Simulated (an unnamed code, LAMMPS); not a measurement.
## Glassy Ca3Al2Si3O12 (120 atoms): cost and accuracy of settings

One fixed geometry of glassy Ca3Al2Si3O12 (120 atoms) is solved on a ladder of settings. A setting counts as converged where the r.m.s. difference of forces stays under 1 % of the r.m.s. force.

Calculated with the unnamed code; Kohn-Sham DFT, PBE, PAW (set soft_2), plane waves.

**What experiment says.** X-ray diffraction RDF of grossular glass by Okuno and Marumo (1993), peak assigned to Ca-O (as quoted in “Computer modeling of natural silicate melts: what can we learn from ab   initio simulations”, 2009, arxiv:0907.2530): nearest Ca–O distance 2.4 Å.

### 1. The structure

The cell holds 120 atoms: 12 Al, 18 Ca, 72 O and 18 Si. Cell: a = 11.667 Å, b = 11.667 Å, c = 11.667 Å, α = 90.0°, β = 90.0°, γ = 90.0°. 120 atoms (12 Al, 18 Ca, 72 O, 18 Si) placed at random at 2.84 g/cm³, melted at 4500 K for 20 ps at fixed volume with the Morse and Coulomb pair potential with partial charges (Pedone, Malavasi, Menziani, Cormack and Segre, J. Phys. Chem. B 110, 11780 (2006)). Quenched from 4500 K to 300 K at 10 K/ps and fixed volume, held 20 ps at zero pressure.

Before any run, some limits are plain. The quench rate of 10 K/ps is many orders above laboratory rates, so the cell is likely richer in defects and strain than a real sample. The starting topology of bonds comes from the classical model, and needn't be the one that DFT or experiment would give. Only the Γ point is sampled in the main run, in a cell whose shortest periodic width is 12 Å.

### 2. The classical run that made the cell

A classical potential makes the cell.

This step: classical MD, Morse and Coulomb pair potential with partial charges (Pedone, Malavasi, Menziani, Cormack and Segre, J. Phys. Chem. B 110, 11780 (2006)) (LAMMPS 22 Jul 2025 - Update 4).

The input, in.lmp:

```
# melt-quench of Al12Ca18O72Si18
units metal
atom_style charge
boundary p p p
region box block 0 11.6422 0 11.6422 0 11.6422
create_box 4 box
mass 1 26.9815   # Al
mass 2 40.0780   # Ca
mass 3 15.9990   # O
mass 4 28.0850   # Si
create_atoms 1 random 12 787998 NULL overlap 1.5 maxtry 2000
create_atoms 2 random 18 788005 NULL overlap 1.5 maxtry 2000
create_atoms 3 random 72 788012 NULL overlap 1.5 maxtry 2000
create_atoms 4 random 18 788019 NULL overlap 1.5 maxtry 2000
pair_style hybrid/overlay pedone 5.5 coul/long 8.0
pair_coeff * * coul/long
pair_coeff 1 3 pedone 0.361581 1.900442 2.164818 0.9   # Al-O
pair_coeff 2 3 pedone 0.030211 2.241334 2.923245 5   # Ca-O
pair_coeff 3 3 pedone 0.042395 1.379316 3.618701 22   # O-O
pair_coeff 3 4 pedone 0.340554 2.006700 2.100000 1   # Si-O
set type 1 charge 1.8
set type 2 charge 1.2
set type 3 charge -1.2
set type 4 charge 2.4
kspace_style pppm 1.0e-4
neigh_modify delay 0 every 1 check yes
thermo_style custom step time temp pe press density
thermo_modify norm yes
timestep 0.002
thermo 100
min_style cg
minimize 1e-4 1e-4 200 2000
reset_timestep 0
velocity all create 4500 787999 mom yes dist gaussian
# [... 11 lines left out ...]
fix md all nvt temp 4500 300 0.2
run 210000 post no
unfix md
thermo 3333
fix md all npt temp 300 300 0.2 iso 0 0 2
run 10000 post no
unfix md
write_dump all custom glass.dump id type xs ys zs modify sort id
```

Started as:

```sh
> lmp -in in.lmp -log none -nocite
```

Numbers of over 12 decimals in the logs are rounded to 6 here.

The log of the run:

```text
LAMMPS (22 Jul 2025 - Update 4)
Created orthogonal box = (0 0 0) to (11.6422 11.6422 11.6422)
Created 12 atoms
Created 18 atoms
Created 72 atoms
Created 18 atoms
PPPM initialization ...
  G vector (1/distance) = 0.37621483
  grid = 12 12 12
  estimated relative force accuracy = 7.2508869e-05
   Step          Time           Temp          PotEng         Press         Density
         0   0              0              0.68356897     959582.79      2.8440164
        99   0.198          0             -13.431756     -18203.492      2.8440164
Minimization stats:
  Stopping criterion = energy tolerance
  Energy initial, next-to-last, final =
     0.683568966988714  -13.4304700132809  -13.4317563583721
  Force two-norm initial, final = 365.87364 2.3252563
  Iterations, force evaluations = 99 132
   Step          Time           Temp          PotEng         Press         Density
[... 7 lines left out ...]
      3332   6.664          4247.4605     -12.790609      76450.879      2.8440164
      4998   9.996          4665.6058     -12.789213      88453.393      2.8440164
      6664   13.328         4793.2889     -12.897908      83948.907      2.8440164
      8330   16.66          4155.0572     -12.858785      75340.914      2.8440164
      9996   19.992         4715.0317     -12.85992       62563.815      2.8440164
[... 1 line left out ...]
   Step          Time           Temp          PotEng         Press         Density
[... 12 lines left out ...]
   Step          Time           Temp          PotEng         Press         Density
[... 1 line left out ...]
    223311   446.622        342.56955     -13.527036      977.27671      2.8429013
    226644   453.288        282.43127     -13.526837      12453.957      2.8608089
    229977   459.954        288.39345     -13.528765     -5661.4636      2.8472206
    231000   462            289.87801     -13.520478     -8574.5524      2.8258805
```

### 3. Plane-wave single point

The first run fixes the reference, at a cutoff of 420 eV.

The input, input.yaml:

```yaml
crystal:
  lattice:
    - [11.66705, 0.0, 0.0]
    - [0.0, 11.66705, 0.0]
    - [0.0, 0.0, 11.66705]
  atoms:
    - { symbol: Al, position: [0.1587, 0.84499, 0.67821] }
    - { symbol: Al, position: [0.41317, 0.87024, 0.32129] }
    - { symbol: Al, position: [0.01768, 0.9463, 0.88815] }
    - { symbol: Al, position: [0.609, 0.30006, 0.50296] }
    - { symbol: Al, position: [0.78102, 0.18942, 0.91187] }
    - { symbol: Al, position: [0.17157, 0.37637, 0.09486] }
    - { symbol: Al, position: [0.81923, 0.55368, 0.71414] }
    - { symbol: Al, position: [0.25074, 0.65532, 0.22483] }
    - { symbol: Al, position: [0.64338, 0.39849, 0.03091] }
    - { symbol: Al, position: [0.51158, 0.48332, 0.41166] }
    - { symbol: Al, position: [0.61205, 0.68845, 0.72207] }
    - { symbol: Al, position: [0.9646, 0.29413, 0.25468] }
    - { symbol: Ca, position: [0.27867, 0.65801, 0.49569] }
    - { symbol: Ca, position: [0.57596, 0.9823, 0.92452] }
    - { symbol: Ca, position: [0.31394, 0.9894, 0.81873] }
    - { symbol: Ca, position: [0.46975, 0.71634, 0.0429] }
    - { symbol: Ca, position: [0.02796, 0.43064, 0.61342] }
    - { symbol: Ca, position: [0.80718, 0.98284, 0.69285] }
    - { symbol: Ca, position: [0.31927, 0.2985, 0.62489] }
    - { symbol: Ca, position: [0.32442, 0.22886, 0.90081] }
    - { symbol: Ca, position: [0.83859, 0.98461, 0.1228] }
    - { symbol: Ca, position: [0.93005, 0.91926, 0.38445] }
    - { symbol: Ca, position: [0.97024, 0.4247, 0.9035] }
    - { symbol: Ca, position: [0.07124, 0.68713, 0.9299] }
    - { symbol: Ca, position: [0.01244, 0.59813, 0.24273] }
    - { symbol: Ca, position: [0.68742, 0.00833, 0.4049] }
    - { symbol: Ca, position: [0.53703, 0.41519, 0.79045] }
    - { symbol: Ca, position: [0.15693, 0.1247, 0.31114] }
    - { symbol: Ca, position: [0.83092, 0.51562, 0.4051] }
    - { symbol: Ca, position: [0.39264, 0.23436, 0.33542] }
    - { symbol: O, position: [0.31882, 0.37286, 0.12152] }
    - { symbol: O, position: [0.66731, 0.76756, 0.83692] }
    - { symbol: O, position: [0.32606, 0.74285, 0.32136] }
    - { symbol: O, position: [0.47196, 0.64922, 0.75331] }
    - { symbol: O, position: [0.2856, 0.14578, 0.49286] }
    - { symbol: O, position: [0.45533, 0.3728, 0.49631] }
    - { symbol: O, position: [0.39761, 0.02459, 0.63867] }
    - { symbol: O, position: [0.86029, 0.65896, 0.8167] }
    - { symbol: O, position: [0.81539, 0.63093, 0.2121] }
    - { symbol: O, position: [0.60832, 0.03568, 0.73232] }
    - { symbol: O, position: [0.0756, 0.93498, 0.23731] }
    - { symbol: O, position: [0.19058, 0.95393, 0.58544] }
    - { symbol: O, position: [0.77833, 0.85327, 0.26246] }
    - { symbol: O, position: [0.41244, 0.81634, 0.87849] }
    - { symbol: O, position: [0.2747, 0.63481, 0.857] }
    - { symbol: O, position: [0.03734, 0.05664, 0.97685] }
    - { symbol: O, position: [0.19859, 0.327, 0.33389] }
    - { symbol: O, position: [0.23949, 0.92206, 0.09128] }
    - { symbol: O, position: [0.01901, 0.44792, 0.40267] }
    - { symbol: O, position: [0.74562, 0.50321, 0.04075] }
    - { symbol: O, position: [0.55769, 0.13905, 0.54141] }
    - { symbol: O, position: [0.97354, 0.70697, 0.4107] }
    - { symbol: O, position: [0.64138, 0.29848, 0.14128] }
    - { symbol: O, position: [0.67163, 0.31126, 0.90994] }
    - { symbol: O, position: [0.74314, 0.11704, 0.23786] }
    - { symbol: O, position: [0.84376, 0.41425, 0.73869] }
    - { symbol: O, position: [0.0475, 0.38633, 0.1701] }
    - { symbol: O, position: [0.95034, 0.57595, 0.03875] }
    - { symbol: O, position: [0.66093, 0.31848, 0.63845] }
    - { symbol: O, position: [0.1268, 0.87561, 0.82009] }
    - { symbol: O, position: [0.299, 0.78555, 0.69012] }
    - { symbol: O, position: [0.2048, 0.46308, 0.51507] }
    - { symbol: O, position: [0.02522, 0.8523, 0.0354] }
    - { symbol: O, position: [0.79622, 0.73429, 0.01235] }
    - { symbol: O, position: [0.14543, 0.72632, 0.15816] }
    - { symbol: O, position: [0.99982, 0.05752, 0.75899] }
    - { symbol: O, position: [0.1927, 0.5551, 0.31877] }
    - { symbol: O, position: [0.30116, 0.41422, 0.80807] }
    - { symbol: O, position: [0.4574, 0.46225, 0.26948] }
    - { symbol: O, position: [0.65352, 0.4559, 0.43671] }
    - { symbol: O, position: [0.90582, 0.23814, 0.98149] }
    - { symbol: O, position: [0.4618, 0.20905, 0.7439] }
    - { symbol: O, position: [0.73564, 0.06359, 0.96459] }
    - { symbol: O, position: [0.80722, 0.195, 0.75857] }
    - { symbol: O, position: [0.61622, 0.75842, 0.59662] }
    - { symbol: O, position: [0.88927, 0.83035, 0.57449] }
    - { symbol: O, position: [0.89517, 0.61099, 0.59706] }
    - { symbol: O, position: [0.20937, 0.14994, 0.76225] }
    [... 36 atom lines left out ...]
    - { symbol: Si, position: [0.95657, 0.72262, 0.5445] }
    - { symbol: Si, position: [0.07644, 0.16477, 0.72386] }
    - { symbol: Si, position: [0.35097, 0.01048, 0.11448] }
    - { symbol: Si, position: [0.5818, 0.72743, 0.46621] }
    - { symbol: Si, position: [0.41412, 0.46737, 0.13731] }
    - { symbol: Si, position: [0.71608, 0.73594, 0.25634] }
kpoints:
  mp_grid: { grid: [1, 1, 1] }
hamiltonian:
  xc: pbe
scf:
  occupations: { method: fixed }
output:
  forces: true
  stress: true
  populations: true
  dos:
    method: { smearing: { sigma: 0.15 } }
    de: 0.1
    projected: { site_lists: { Al: [Al], Ca: [Ca], O: [O], Si: [Si] } }
  eigenvalues: true
  write_density: true
  write_potential: true
  volumetric_format: npy
```

Started as:

```sh
> dft run input.yaml --threads 4 --pin off --max-ram 8192MiB --backend cpu --events-out ev --progress --plain --runs-dir out
```

The log of the run:

```text
Engine: dft, aarch64-unknown-linux-gnu
Pseudopotentials: kind: paw
Pseudopotential: Al, paw, valence charge 3, recommended cutoff 420 eV (normal), Al.paw
Pseudopotential: Ca, paw, valence charge 10, recommended cutoff 420 eV (normal), Ca.paw
Pseudopotential: O, paw, valence charge 6, recommended cutoff 420 eV (normal), O.paw
Pseudopotential: Si, paw, valence charge 4, recommended cutoff 420 eV (normal), Si.paw
Functional definition: PBE
  parameter kappa = 0.804
  parameter beta = 0.066725
  exchange = pbe_x(kappa = kappa, mu = beta*pi^2/3)
  correlation = pbe_c(beta = beta)
Crystal: 120 atoms, lattice volume = 1588.119 Å³
Basis set: ecut = 420 eV, 31103 PW (Γ), exchange–correlation on 160×160×160 points (8 copies of the dense FFT grid, shifted against one another)
Bands: 480, of which v1, the nominal top of the filled ones, is band 360 counted from 1 (359 counted from 0)
Symmetry: 1 space group operations
Space group: P1 (ITA 1), of the structure as read, at distance tolerance 1.2e-4 Å
k-points: 1
Non-local potential: Al, projectors of the file, l = 0: 2, l = 1: 2, l = 2: 1
Non-local potential: Ca, projectors of the file, l = 0: 3, l = 1: 2, l = 2: 2
Non-local potential: O, projectors of the file, l = 0: 2, l = 1: 2, l = 2: 1
Non-local potential: Si, projectors of the file, l = 0: 2, l = 1: 2, l = 2: 2
PAW form: soft (Blöchl's): semilocal exchange-correlation on the pseudo side does not see the compensation charge
PAW one-centre angular grid: Al, 110 points (default); XC on 64 Gauss nodes
PAW one-centre angular grid: Ca, 110 points (default); XC on 64 Gauss nodes
PAW one-centre angular grid: O, 110 points (default); XC on 64 Gauss nodes
PAW one-centre angular grid: Si, 110 points (default); XC on 64 Gauss nodes
Initial density: superposition of atomic densities (neutral atoms: chi_scale 0, normalization atom), corrected by the library's trained network
Initial wavefunctions: pseudopotential atomic-orbital guess
Functional: x = pbe(κ = 0.804, μ = 0.219515), c = pbe(β = 0.066725)
SCF iter   1: F=—  HF=-91612.461898 eV  |F-HF|=—  |Δ(HF+E_count)|=         —  Δρ=2.01e-3  dr2=8.64e-2  ethr=1.77e-3  ⟨swp⟩=7.0  Hψ=2008  notcnv=0  defer=118
preconditioner: auto → Resta (q_TF=auto, 2.391 Å⁻¹)  ε∞=3.4  [insulator: Δε(μ)=3.168 eV  Ē_g=15.738 eV  n_scr=364 (ndim 8)  ℏωp=24.4 eV  f_vac=0.076  ε∞_Penn≈3.4]
SCF iter   2: F=—  HF=-91612.463437 eV  |F-HF|=—  |Δ(HF+E_count)|=   1.54e-3  Δρ=1.04e-3  dr2=2.01e-2  ethr=1.20e-5  ⟨swp⟩=3.0  Hψ=669  notcnv=0  defer=118
SCF iter   3: F=—  HF=-91612.467267 eV  |F-HF|=—  |Δ(HF+E_count)|=   3.83e-3  Δρ=4.56e-4  dr2=5.40e-3  ethr=2.79e-6  ⟨swp⟩=3.0  Hψ=596  notcnv=0  defer=118
SCF iter   4: F=—  HF=-91612.467399 eV  |F-HF|=—  |Δ(HF+E_count)|=   1.32e-4  Δρ=1.47e-4  dr2=4.03e-4  ethr=7.50e-7  ⟨swp⟩=3.0  Hψ=597  notcnv=0  defer=118
SCF iter   5: F=—  HF=-91612.467524 eV  |F-HF|=—  |Δ(HF+E_count)|=   1.25e-4  Δρ=9.96e-5  dr2=1.31e-4  ethr=5.59e-8  ⟨swp⟩=2.0  Hψ=611  notcnv=0  defer=118
SCF iter   6: F=—  HF=-91612.467505 eV  |F-HF|=—  |Δ(HF+E_count)|=   1.91e-5  Δρ=2.13e-5  dr2=7.06e-6  ethr=1.81e-8  ⟨swp⟩=2.0  Hψ=611  notcnv=0  defer=118
SCF iter   7: F=—  HF=-91612.467574 eV  |F-HF|=—  |Δ(HF+E_count)|=   6.90e-5  Δρ=1.17e-5  dr2=1.71e-6  ethr=9.80e-10  ⟨swp⟩=2.0  Hψ=839  notcnv=0  defer=117
SCF iter   8: F=—  HF=-91612.467575 eV  |F-HF|=—  |Δ(HF+E_count)|=   7.54e-7  Δρ=4.72e-6  dr2=3.21e-7  ethr=2.38e-10  ⟨swp⟩=2.0  Hψ=651  notcnv=0  defer=118
SCF iter   9: F=-91612.467575 eV  HF=-91612.467575 eV  |F-HF|=1.81e-8  |Δ(HF+E_count)|=   2.03e-7  Δρ=1.47e-6  dr2=3.66e-8  ethr=1.39e-11  ⟨swp⟩=23.0  Hψ=4733  notcnv=0
SCF 1 converged in 9 iterations: F = -91612.467575 eV  dr2 = 3.66e-8
  greatest PAW one-centre occupation: 0.995 electrons in one spin orbital (limit 2), on the Ca atom at site 24 (counted from 0), in its partial waves of l = 0
SCF converged after 9 iterations
Free energy (F): -91612.467575 eV
Harris-Foulkes:  -91612.467575 eV  (|F-HF|=1.81e-8)
Internal energy: -91612.467575 eV  (E = F + TS)
E sigma→0 (E₀):  -91612.467575 eV
Fermi energy:    5.528168 eV
--- Per-component energies (eV) ---
  E_band       = -3799.575372
  E_kinetic    = 18988.671551
  E_local      = -45925.573851  (includes V_loc(G=0)·N_el)
  E_nonlocal   = 5172.671802
  E_hartree    = 16515.110184
  E_xc         = -9352.310722
  E_vxc        = -11178.258110  (∫ρ·V_xc dr)
  E_paw        = -41729.278912  (= ΣΔE_a)
  E_vpaw       = -3887.495432  (= ΣTr[D̂ρ^β])
  E_aug_tail   = 0.182470  (compensation charges beyond the density's cutoff)
  E_ewald      = -35281.940098
  E_smearing   = -0.000000  (= −TS)
  E_closure    = 0.000000  (closes the sum)
  Σ components = -91612.467575   (vs F -91612.467575, Δ=0.00e0)
--- Forces (eV/Å), atoms counted from 1 ---
  atom   1  Al    -0.80318258    -1.14584279    -0.78804661
  atom   2  Al    -0.52569917    -1.97512619     0.70177440
  atom   3  Al    -1.31124396     0.52382435    -0.90154999
  atom   4  Al    -1.64612931     0.66311311    -2.16599572
  atom   5  Al    -1.02066391     2.24401800    -0.89180072
  atom   6  Al     0.17419095    -1.79474384     0.12026886
  atom   7  Al     0.37795283     3.63626596     0.06904323
  atom   8  Al     2.63256506     0.77766115     2.11564660
  atom   9  Al     2.02709005    -2.09255946     1.30720134
  atom  10  Al     0.30367771     1.17646160    -0.96685453
  atom  11  Al    -0.57325411    -0.33989830     0.12727244
  atom  12  Al    -0.28337094    -0.59621809    -0.19407049
  atom  13  Ca     0.05051167     0.58335420    -0.03574217
  atom  14  Ca     0.27617802     0.06323608    -0.64500013
[...]
atom 119  Si     0.46655921     1.63130309     1.93146966
  atom 120  Si    -1.96396124    -3.08264364    -1.72754064
  max |Σ_I F_I| component: 2.01e-4 eV/Å
--- Stress (GPa, compression-positive) ---
        7.152884      -1.620605       0.923820
       -1.620602       5.677977      -0.390987
        0.923818      -0.390981       4.651793
  P = ⅓ Tr σ = 5.8276 GPa (58.276 kbar)
--- Band table (eV) ---
  k-point 0: bands = ["-34.9281", "-34.8774", "-34.4627", "-34.4042", [... 464 levels ...], "13.1321", "13.1887", "13.2681", "13.3306", "13.3969", "13.4804", "13.5158", "13.5306", "13.5684", "13.6307", "13.6662", "13.6820"]
--- Löwdin populations: 120 sites ---
  site symbol       q [e]
     0     Al      1.7529
     1     Al      1.7044
     2     Al      1.7983
[...]
119     Si      2.3502
  spilling = 0.013288 (of n_electrons = 720.000000)
```

The job ended after 29 s (4 threads of Arm Neoverse V2, shared host; peak memory 2.3 GiB).

The run gave:

```yaml
free_energy: -91612.4676 eV
free_energy_per_atom: -763.4372 eV/atom
scf_cycles: 9
pressure: 5.828 GPa
r_m_s_force_component: 1.515 eV/Å
longest_force: 8.457 eV/Å
fermi_energy: 5.528 eV
spacing_of_highest_filled_and_lowest_empty_level: 3.102 eV
spilling_of_the_projection: 0.01329
```

The r.m.s. force component of 1.5 eV/Å and the pressure of 5.8 GPa set the scale for the differences below.

(Continued in part 2 of 4.)

[Logs are printed without paths, hosts, clocks, repeated set-up lines and the standing remarks that a program may print on its own settings, such as how far it seeks lower states.]

[Hosts, paths, dates, database ids (printed as entryN), source tags and the programs' standing remarks are cut or masked in the printed files.]
